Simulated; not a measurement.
# BP (F-43m): Pb_B, q = −1

Aim: the structure, spin and electronic states of Pb_B in BP (F-43m) with charge −1. The model is a cell of 54 host atoms with 1 B taken out and 1 Pb put in.

Calculated with an electronic-structure code; plane-wave PAW DFT, r2SCAN; relaxation and single points of a defect supercell at fixed charge in a uniform background.

### Step 1. Set-up

The cell holds 54 atoms: 26 B, 27 P and 1 Pb. Cell: a = 9.623 Å, b = 9.623 Å, c = 9.623 Å, α = 60.0°, β = 60.0°, γ = 60.0°. It derives from BP (space group F-43m). Nearest the centre at fractional (0.667, 0.333, 0.667): Pb47 at 0.00 Å, P22 at 1.96 Å, P40 at 1.96 Å, P24 at 1.96 Å, P28 at 1.96 Å, B41 at 3.21 Å, B35 at 3.21 Å, B29 at 3.21 Å. The cell carries charge −1.

As a file:

```xyz
54
Lattice="0.0000 6.8046 6.8046 6.8046 0.0000 6.8046 6.8046 6.8046 0.0000" Properties=species:S:1:pos:R:3 pbc="T T T"
B     0.0000    0.0000    0.0000
P     3.4023    3.4023    3.4023
B     2.2682    2.2682    0.0000
P     5.6705    5.6705    3.4023
B     4.5364    4.5364    0.0000
P     7.9386    7.9386    3.4023
B     2.2682    0.0000    2.2682
P     5.6705    3.4023    5.6705
B     4.5364    2.2682    2.2682
P     7.9386    5.6705    5.6705
B     6.8046    4.5364    2.2682
P    10.2068    7.9386    5.6705
B     4.5364    0.0000    4.5364
P     7.9386    3.4023    7.9386
B     6.8046    2.2682    4.5364
P    10.2068    5.6705    7.9386
B     9.0727    4.5364    4.5364
P    12.4750    7.9386    7.9386
B     0.0000    2.2682    2.2682
P     3.4023    5.6705    5.6705
B     2.2682    4.5364    2.2682
P     5.6705    7.9386    5.6705
B     4.5364    6.8046    2.2682
P     7.9386   10.2068    5.6705
B     2.2682    2.2682    4.5364
P     5.6705    5.6705    7.9386
B     4.5364    4.5364    4.5364
P     7.9386    7.9386    7.9386
B     6.8046    6.8046    4.5364
P    10.2068   10.2068    7.9386
B     4.5364    2.2682    6.8046
P     7.9386    5.6705   10.2068
B     6.8046    4.5364    6.8046
P    10.2068    7.9386   10.2068
B     9.0727    6.8046    6.8046
P    12.4750   10.2068   10.2068
B     0.0000    4.5364    4.5364
P     3.4023    7.9386    7.9386
B     2.2682    6.8046    4.5364
P     5.6705   10.2068    7.9386
B     4.5364    9.0727    4.5364
P     7.9386   12.4750    7.9386
B     2.2682    4.5364    6.8046
P     5.6705    7.9386   10.2068
B     4.5364    6.8046    6.8046
P     7.9386   10.2068   10.2068
Pb    6.8046    9.0727    6.8046
P    10.2068   12.4750   10.2068
B     4.5364    4.5364    9.0727
P     7.9386    7.9386   12.4750
B     6.8046    6.8046    9.0727
P    10.2068   10.2068   12.4750
B     9.0727    9.0727    9.0727
P    12.4750   12.4750   12.4750
```

Known beforehand: the electronic dielectric constant, 9.31, and the static one, 9.42, computed on the host (DFPT, PBEsol, on the r2SCAN cell), and a cell off the functional's own equilibrium shifts the ionic part.

The cell's shortest repeat is 9.6 Å.

### Step 2. Geometry, r2SCAN

Each atom starts 0.05 Å or so off its site in a random direction: a symmetric start keeps its symmetry, and would miss off-centre moves and Jahn–Teller distortions. Forces are taken on a 2×2×2 shifted mesh. The cell holds 1 electron more than the neutral one, with a uniform background that keeps it neutral on the whole.

qm1.relax/input.yaml reads:

```yaml
crystal:
  lattice:
    - [0.0, 2.26818541, 2.26818541]
    - [2.26818541, 0.0, 2.26818541]
    - [2.26818541, 2.26818541, 0.0]
  atoms:
    - { symbol: B, position: [0.0, 0.0, 0.0] }
    - { symbol: P, position: [0.75, 0.75, 0.75] }
  supercell: [3, 3, 3]
  defects: [{ substitution: { at: 46, symbol: Pb } }]
total_charge: -1
basis:
  ecutwfc: 500
  xc_grid: 2
hamiltonian:
  xc: r2scan
  pseudopotentials: { kind: paw, paw: { folder: soft_1 } }
kpoints:
  mp_grid: { grid: [2, 2, 2], shift: [0.5, 0.5, 0.5] }
scf:
  occupations: { method: fixed }
  max_iter: 60
output:
  forces: true
  charged_corrections: { epsilon: 9.31, static_epsilon: 9.42 }
relax:
  f_tol: 0.02
  max_steps: 80
  random_displacement: { amplitude: 0.05, seed: 1644 }
checkpoint:
  write: "../qm1.relax.run"
  compress: false
  write_wavefunctions: true
  write_every: 100000
```

The run is started by

```console
$ dft run input.yaml --threads 4 --pin off --max-ram 7536MiB --backend cpu --events-out ev --progress --plain --runs-dir out
```

Numbers of over 12 decimals in the logs are rounded to 6 here.

The program printed:

```text
[... repeated set-up lines and file paths are left out, and long positions are rounded to six places ...]
Engine: dft, x86_64-unknown-linux-gnu
Pseudopotentials: kind: paw
Pseudopotential: B, paw, valence charge 3, recommended cutoff 500 eV (meta_gga), soft_1/B.paw
Pseudopotential: P, paw, valence charge 5, recommended cutoff 500 eV (meta_gga), soft_1/P.paw
Pseudopotential: Pb, paw, valence charge 14, recommended cutoff 500 eV (meta_gga), soft_1/Pb.paw
Functional definition: r2SCAN
  parameter k0 = 0.174
  parameter k1 = 0.065
  parameter a1 = 4.9479
  exchange = r2scan_x(k0 = k0, k1 = k1, a1 = a1)
  correlation = r2scan_c
Crystal: 54 atoms, lattice volume = 630.129 Å³
Basis set: ecut = 500 eV, 16049 PW (Γ), exchange–correlation on 144×144×144 points (8 copies of the dense FFT grid, shifted against one another)
Bands: 168, of which v1, the nominal top of the filled ones, is band 114 counted from 1 (113 counted from 0)
Symmetry: 1 space group operations
k-points: 4 of 8 (time reversal used)
Non-local potential: B, projectors of the file, l = 0: 2, l = 1: 2, l = 2: 1
Non-local potential: P, projectors of the file, l = 0: 2, l = 1: 2, l = 2: 1
Non-local potential: Pb, projectors of the file, l = 0: 2, l = 1: 2, l = 2: 2, l = 3: 1
PAW form: soft (Blöchl's): semilocal exchange-correlation on the pseudo side does not see the compensation charge
PAW frozen core: B, regenerated for the run's functional (the file was generated under x = pbe(κ = 0.804, μ = 0.219515), c = pbe(β = 0.066725))
PAW frozen core: P, regenerated for the run's functional (the file was generated under x = pbe(κ = 0.804, μ = 0.219515), c = pbe(β = 0.066725))
PAW frozen core: Pb, regenerated for the run's functional (the file was generated under x = pbe(κ = 0.804, μ = 0.219515), c = pbe(β = 0.066725))
PAW one-centre angular grid: B, 302 points (default); XC on 223 of its mesh's 2233 points in the sphere
PAW one-centre angular grid: P, 302 points (default); XC on 160 Gauss nodes
PAW one-centre angular grid: Pb, 590 points (default); XC on 160 Gauss nodes
Initial density: superposition of atomic densities (chi_scale 0.1, normalization cell, long waves kept (reshape's long-wave potential 0.09 eV rms))
Initial wavefunctions: pseudopotential atomic-orbital guess
Functional: x = r2scan, c = r2scan; τ floored in thin density (d = 2e-4 eV/Å³)
SCF iter   1: F=—  HF=-36497.003544 eV  |F-HF|=—  |Δ(HF+E_count)|=         —  Δρ=8.65e-2  dr2=5.76e1  dr2_τ=5.86e0  ethr=3.10e-3  ⟨swp⟩=10.5  Hψ=3170  notcnv=0  defer=199
preconditioner: auto → Resta (q_TF=auto, 2.303 Å⁻¹)  ε∞=4.3  [insulator: Δε(μ)=0.026 eV  Ē_g=12.355 eV  n_scr=136 (ndim 8)  ℏωp=22.3 eV  f_vac=0.000  ε∞_Penn≈4.3]
SCF iter   2: F=—  HF=-36486.173186 eV  |F-HF|=—  |Δ(HF+E_count)|=    1.08e1  Δρ=4.26e-2  dr2=1.13e1  dr2_τ=2.70e-1  ethr=3.10e-3  ⟨swp⟩=6.5  Hψ=1536  notcnv=0  defer=196
SCF iter   3: F=—  HF=-36485.029856 eV  |F-HF|=—  |Δ(HF+E_count)|=    1.14e0  Δρ=9.48e-3  dr2=5.82e-1  dr2_τ=1.91e-2  ethr=3.10e-3  ⟨swp⟩=6.0  Hψ=1505  notcnv=0  defer=201
SCF iter   4: F=—  HF=-36485.056420 eV  |F-HF|=—  |Δ(HF+E_count)|=   2.66e-2  Δρ=1.52e-3  dr2=1.35e-2  dr2_τ=7.44e-4  ethr=2.55e-4  ⟨swp⟩=4.2  Hψ=1258  notcnv=0  defer=205
SCF iter   5: F=—  HF=-36485.060234 eV  |F-HF|=—  |Δ(HF+E_count)|=   3.81e-3  Δρ=3.91e-4  dr2=1.60e-3  dr2_τ=7.90e-5  ethr=5.94e-6  ⟨swp⟩=6.0  Hψ=1475  notcnv=0  defer=208
SCF iter   6: F=—  HF=-36485.059912 eV  |F-HF|=—  |Δ(HF+E_count)|=   3.22e-4  Δρ=1.06e-4  dr2=6.90e-5  dr2_τ=2.91e-6  ethr=7.01e-7  ⟨swp⟩=3.8  Hψ=1332  notcnv=0  defer=208
SCF iter   7: F=-36485.059920 eV  HF=-36485.059922 eV  |F-HF|=2.58e-6  |Δ(HF+E_count)|=   1.02e-5  Δρ=3.01e-5  dr2=4.28e-6  dr2_τ=4.71e-7  ethr=4.39e-9  ⟨swp⟩=9.5  Hψ=3389  notcnv=0
SCF 1 converged in 7 iterations: F = -36485.059920 eV  dr2 = 4.28e-6
  greatest PAW one-centre occupation: 0.973 electrons in one spin orbital (limit 2), on the Pb atom at site 46 (counted from 0), in its partial waves of l = 2
relax step   1: F+E_penalty+E_count = -36485.05991951 eV  Δ(F+E_penalty+E_count) = +0.000e0 eV  max|allowed force component| = 1.279e1 eV/Å  Δτ_max = 0.0000 Å  (7 SCF iters, dr2 threshold 1.00e-5 eV, accepted)
[... the SCF cycles and remarks between the steps are left out from here to the last step ...]
relax step   2: F+E_penalty+E_count = -36494.65647044 eV  Δ(F+E_penalty+E_count) = -9.597e0 eV  max|allowed force component| = 4.714e0 eV/Å  Δτ_max = 0.1997 Å  (5 SCF iters, dr2 threshold 1.00e-4 eV, accepted)
relax step   3: F+E_penalty+E_count = -36498.05721894 eV  Δ(F+E_penalty+E_count) = -3.401e0 eV  max|allowed force component| = 4.673e-1 eV/Å  Δτ_max = 0.2000 Å  (5 SCF iters, dr2 threshold 1.00e-4 eV, accepted)
relax step   4: F+E_penalty+E_count = -36498.15061369 eV  Δ(F+E_penalty+E_count) = -9.339e-2 eV  max|allowed force component| = 1.389e-1 eV/Å  Δτ_max = 0.0311 Å  (4 SCF iters, dr2 threshold 1.36e-5 eV, accepted)
relax step   5: F+E_penalty+E_count = -36498.15275384 eV  Δ(F+E_penalty+E_count) = -2.140e-3 eV  max|allowed force component| = 9.816e-2 eV/Å  Δτ_max = 0.0133 Å  (5 SCF iters, dr2 threshold 1.20e-6 eV, accepted)
relax step   6: F+E_penalty+E_count = -36498.15537757 eV  Δ(F+E_penalty+E_count) = -2.624e-3 eV  max|allowed force component| = 6.248e-3 eV/Å  Δτ_max = 0.0044 Å  (4 SCF iters, dr2 threshold 8.51e-7 eV, accepted)
iter 1 solved again at ethr=7.90e-11 eV; its pass at ethr=3.10e-3 eV (dr2=1.80e-7 eV) is discarded
SCF iter   1: F=—  HF=-36498.155378 eV  |F-HF|=—  |Δ(HF+E_count)|=         —  Δρ=5.66e-6  dr2=1.80e-7  dr2_τ=8.88e-9  ethr=7.90e-11  ⟨swp⟩=1.0  Hψ=1580  notcnv=0  defer=207
SCF iter   2: F=-36498.155378 eV  HF=-36498.155378 eV  |F-HF|=2.11e-8  |Δ(HF+E_count)|=   3.69e-8  Δρ=3.46e-6  dr2=6.38e-8  dr2_τ=1.07e-9  ethr=4.39e-11  ⟨swp⟩=4.0  Hψ=2073  notcnv=0
SCF 7 converged in 2 iterations: F = -36498.155378 eV  dr2 = 6.38e-8
relax step   7: F+E_penalty+E_count = -36498.15537759 eV  Δ(F+E_penalty+E_count) = -2.365e-8 eV  max|allowed force component| = 6.245e-3 eV/Å  Δτ_max = 0.0000 Å  (2 SCF iters, accepted)
NSCF: frozen V_eff on 4 k-points
the band table was solved once a step of the walk had ended and its energy, with any forces and stress, was formed, with the checks that follow a solve (4234 applications of the Hamiltonian). They found nothing against the state; [...]
iter 1 solved again at ethr=2.79e-11 eV; its pass at ethr=3.10e-3 eV (dr2=6.37e-8 eV) is discarded
SCF iter   1: F=—  HF=-36498.155378 eV  |F-HF|=—  |Δ(HF+E_count)|=         —  Δρ=3.46e-6  dr2=6.37e-8  dr2_τ=1.08e-9  ethr=2.79e-11  ⟨swp⟩=1.0  Hψ=1880  notcnv=0
SCF iter   2: F=-36498.155378 eV  HF=-36498.155378 eV  |F-HF|=1.03e-8  |Δ(HF+E_count)|=   1.67e-8  Δρ=2.17e-6  dr2=2.49e-8  dr2_τ=3.95e-10  ethr=2.79e-11  ⟨swp⟩=4.0  Hψ=1679  notcnv=0
SCF 8 converged in 2 iterations: F = -36498.155378 eV  dr2 = 2.49e-8
NSCF: frozen V_eff on 4 k-points
the band table was solved once a step of the walk had ended and its energy, with any forces and stress, was formed, with the checks that follow a solve (2512 applications of the Hamiltonian). They found nothing against the state; [...]
SCF converged after 2 iterations
Free energy (F): -36498.155378 eV
Harris-Foulkes:  -36498.155378 eV  (|F-HF|=1.03e-8)
Internal energy: -36498.155378 eV  (E = F + TS)
E sigma→0 (E₀):  -36498.155378 eV
Fermi energy:    11.158854 eV
--- Per-component energies (eV) ---
  E_band       = 553.400106
  E_kinetic    = 3562.977264
  E_local      = -2838.115806  (includes V_loc(G=0)·N_el)
  E_nonlocal   = 1356.254343
  E_hartree    = 988.143337
  E_xc         = -2925.341490
  E_vxc        = -3086.157460  (∫ρ·V_xc dr)
  E_paw        = -27780.557273  (= ΣΔE_a)
  E_vpaw       = -562.038020  (= ΣTr[D̂ρ^β])
  E_aug_tail   = -0.000003  (compensation charges beyond the density's cutoff)
  E_vtau       = 144.192976  (kinetic-family band-sum trace: ∫τ·v_τ [+ j·A + Jᵃ·Aᵃ] dr)
  E_ewald      = -8859.548813
  E_core_change = -1.966937  (= ΣΔE_core)
  E_smearing   = -0.000000  (= −TS)
  E_closure    = -0.000000  (closes the sum)
  E_deformation_potential = -16.814134  (in the stress; not in F)
  Σ components = -36498.155378   (vs F -36498.155378, Δ=0.00e0)
--- Forces (eV/Å), atoms counted from 1 ---
  atom   1  B      0.00236712    -0.00007565    -0.00010395
  atom   2  P      0.00110307    -0.00298965    -0.00083563
  [... 19 atoms left out ...]
  atom  22  P      0.00164426    -0.00555282    -0.00248749
  [... 1 atom left out ...]
  atom  24  P      0.00023717     0.00182446    -0.00001122
  atom  25  B     -0.00081282     0.00143537    -0.00135765
  [... 2 atoms left out ...]
  atom  28  P      0.00213078    -0.00619662    -0.00040397
  atom  29  B     -0.00348019     0.00024377     0.00014503
  [... 5 atoms left out ...]
  atom  35  B      0.00119926     0.00005618    -0.00093023
  [... 4 atoms left out ...]
  atom  40  P      0.00146545     0.00121105    -0.00013452
  atom  41  B     -0.00154088     0.00340662     0.00123008
  [... 3 atoms left out ...]
  atom  45  B     -0.00104427     0.00162927     0.00056378
  [... 1 atom left out ...]
  atom  47  Pb     0.00038886    -0.00114521     0.00381412
  [... 7 atoms left out ...]
  max |Σ_I F_I| component: 2.64e-3 eV/Å
--- Charged-cell corrections in eV (Makov–Payne, q = -1.000 e, ε = 9.420) ---
  F (periodic)     = -36498.155378  (uncorrected; the corrections below are reported, never added to it)
  E_corr1          = +0.257494  (monopole, q²α_M/2εL)
  F Makov-Payne    = -36497.897883  (F + E_corr1; no measured alignment; for a localised charge, not one spread in a band: unchecked)
  no potential alignment in this run, which stands beside a crystal: run the host's input off dft write-host-input, and read the two finished runs by dft place-levels (neither reads a slab, a wire or a sheet, whose cell leaves a vacuum)
--- Band table (eV) ---
  k-point 0: bands = ["-7.9330", "-7.9329", "-7.9311", "-7.5967", [... 160 left out ...] "16.1883", "16.2111", "16.2113", "17.1203"]
  k-point 1: bands = ["-7.9354", "-7.9325", "-7.9298", "-7.5969", [... 160 left out ...] "16.1329", "16.2279", "16.2574", "16.3011"]
  [... further k-points left out ...]
--- Relaxed structure (7 steps of the walk, 7 accepted, 0 SCFs on fresh bases) ---
  F+E_penalty+E_count = -36498.15537759 eV   max|allowed force component| = 6.245e-3 eV/Å
  atoms:
    - { symbol: B, position: [0.000534, 3.366851263418856e-5, -0.000331] }
    - { symbol: P, position: [0.249159, 0.251635, 0.248334] }
    [... 19 atoms left out ...]
    - { symbol: P, position: [0.566212, 0.233083, 0.565364] }
    [... 1 atom left out ...]
    - { symbol: P, position: [0.565730, 0.232632, 0.968719] }
    - { symbol: B, position: [0.327177, 0.334417, 0.004808] }
    [... 2 atoms left out ...]
    - { symbol: P, position: [0.565831, 0.636207, 0.564979] }
    - { symbol: B, position: [0.327298, 0.334382, 0.666650] }
    [... 5 atoms left out ...]
    - { symbol: B, position: [0.327235, 0.672514, 0.666650] }
    [... 4 atoms left out ...]
    - { symbol: P, position: [0.969530, 0.232635, 0.564909] }
    - { symbol: B, position: [0.667452, -0.005805, 0.666632] }
    [... 3 atoms left out ...]
    - { symbol: B, position: [0.667455, 0.334381, 0.326470] }
    [... 1 atom left out ...]
    - { symbol: Pb, position: [0.667242, 0.333916, 0.666450] }
    [... 7 atoms left out ...]
```

Wall time 90 s (4 threads of Intel Xeon Platinum 8559C (Emerald Rapids), shared host); peak memory 3.2 GiB.

Relaxation path:

| step | energy less that of the first step (eV) | largest force component (eV/Å) |
| --- | --- | --- |
| 1 | 0.0000 | 12.7901 |
| 2 | -9.5966 | 4.7141 |
| 3 | -12.9973 | 0.4673 |
| 4 | -13.0907 | 0.1389 |
| 5 | -13.0928 | 0.0982 |
| 6 | -13.0955 | 0.0062 |
| 7 | -13.0955 | 0.0062 |

The atoms that moved most (Å, from the sites as typed, ahead of the random displacement, the mean shift of all atoms taken out):

| atom | dx | dy | dz | length |
| --- | --- | --- | --- | --- |
| P24 | 0.238 | 0.237 | -0.242 | 0.414 |
| P40 | -0.242 | 0.237 | 0.237 | 0.414 |
| P28 | 0.236 | -0.241 | 0.237 | 0.412 |
| P22 | -0.236 | -0.236 | -0.236 | 0.408 |
| B5 | -0.039 | 0.042 | -0.006 | 0.057 |
| B25 | 0.042 | -0.006 | -0.039 | 0.057 |
| B37 | -0.006 | 0.042 | -0.039 | 0.057 |
| B11 | 0.008 | 0.040 | 0.040 | 0.057 |

The largest force component ends at 0.0062 eV/Å, within the tolerance of 0.02 eV/Å. The energy fell by 13.10 eV, counted from the randomly displaced start.

Neighbours of Pb47 at the end:

| atom | distance (Å) |
| --- | --- |
| P24 | 2.375 |
| P40 | 2.375 |
| P28 | 2.375 |
| P22 | 2.380 |
| B43 | 3.257 |
| B11 | 3.258 |
| B53 | 3.258 |
| B37 | 3.263 |
| B5 | 3.264 |
| B25 | 3.264 |
| B9 | 3.264 |
| B35 | 3.265 |
| B51 | 3.266 |
| B41 | 3.267 |
| B29 | 3.268 |
| B45 | 3.268 |

(Continued in part 2 of 2.)

[Logs are printed without paths, hosts, clocks, repeated set-up lines and the standing remarks that a program may print on its own settings, such as how far it seeks lower states.]

[Hosts, paths, dates, database ids (printed as entryN), source tags and the programs' standing remarks are cut or masked in the printed files.]

[A defect's name tells the site on which it was built; relaxed atoms can leave that site.]

[For some hosts the program warned that the k-mesh of the response run may be too coarse for force constants and the static dielectric constant; such warnings are not shown here.]
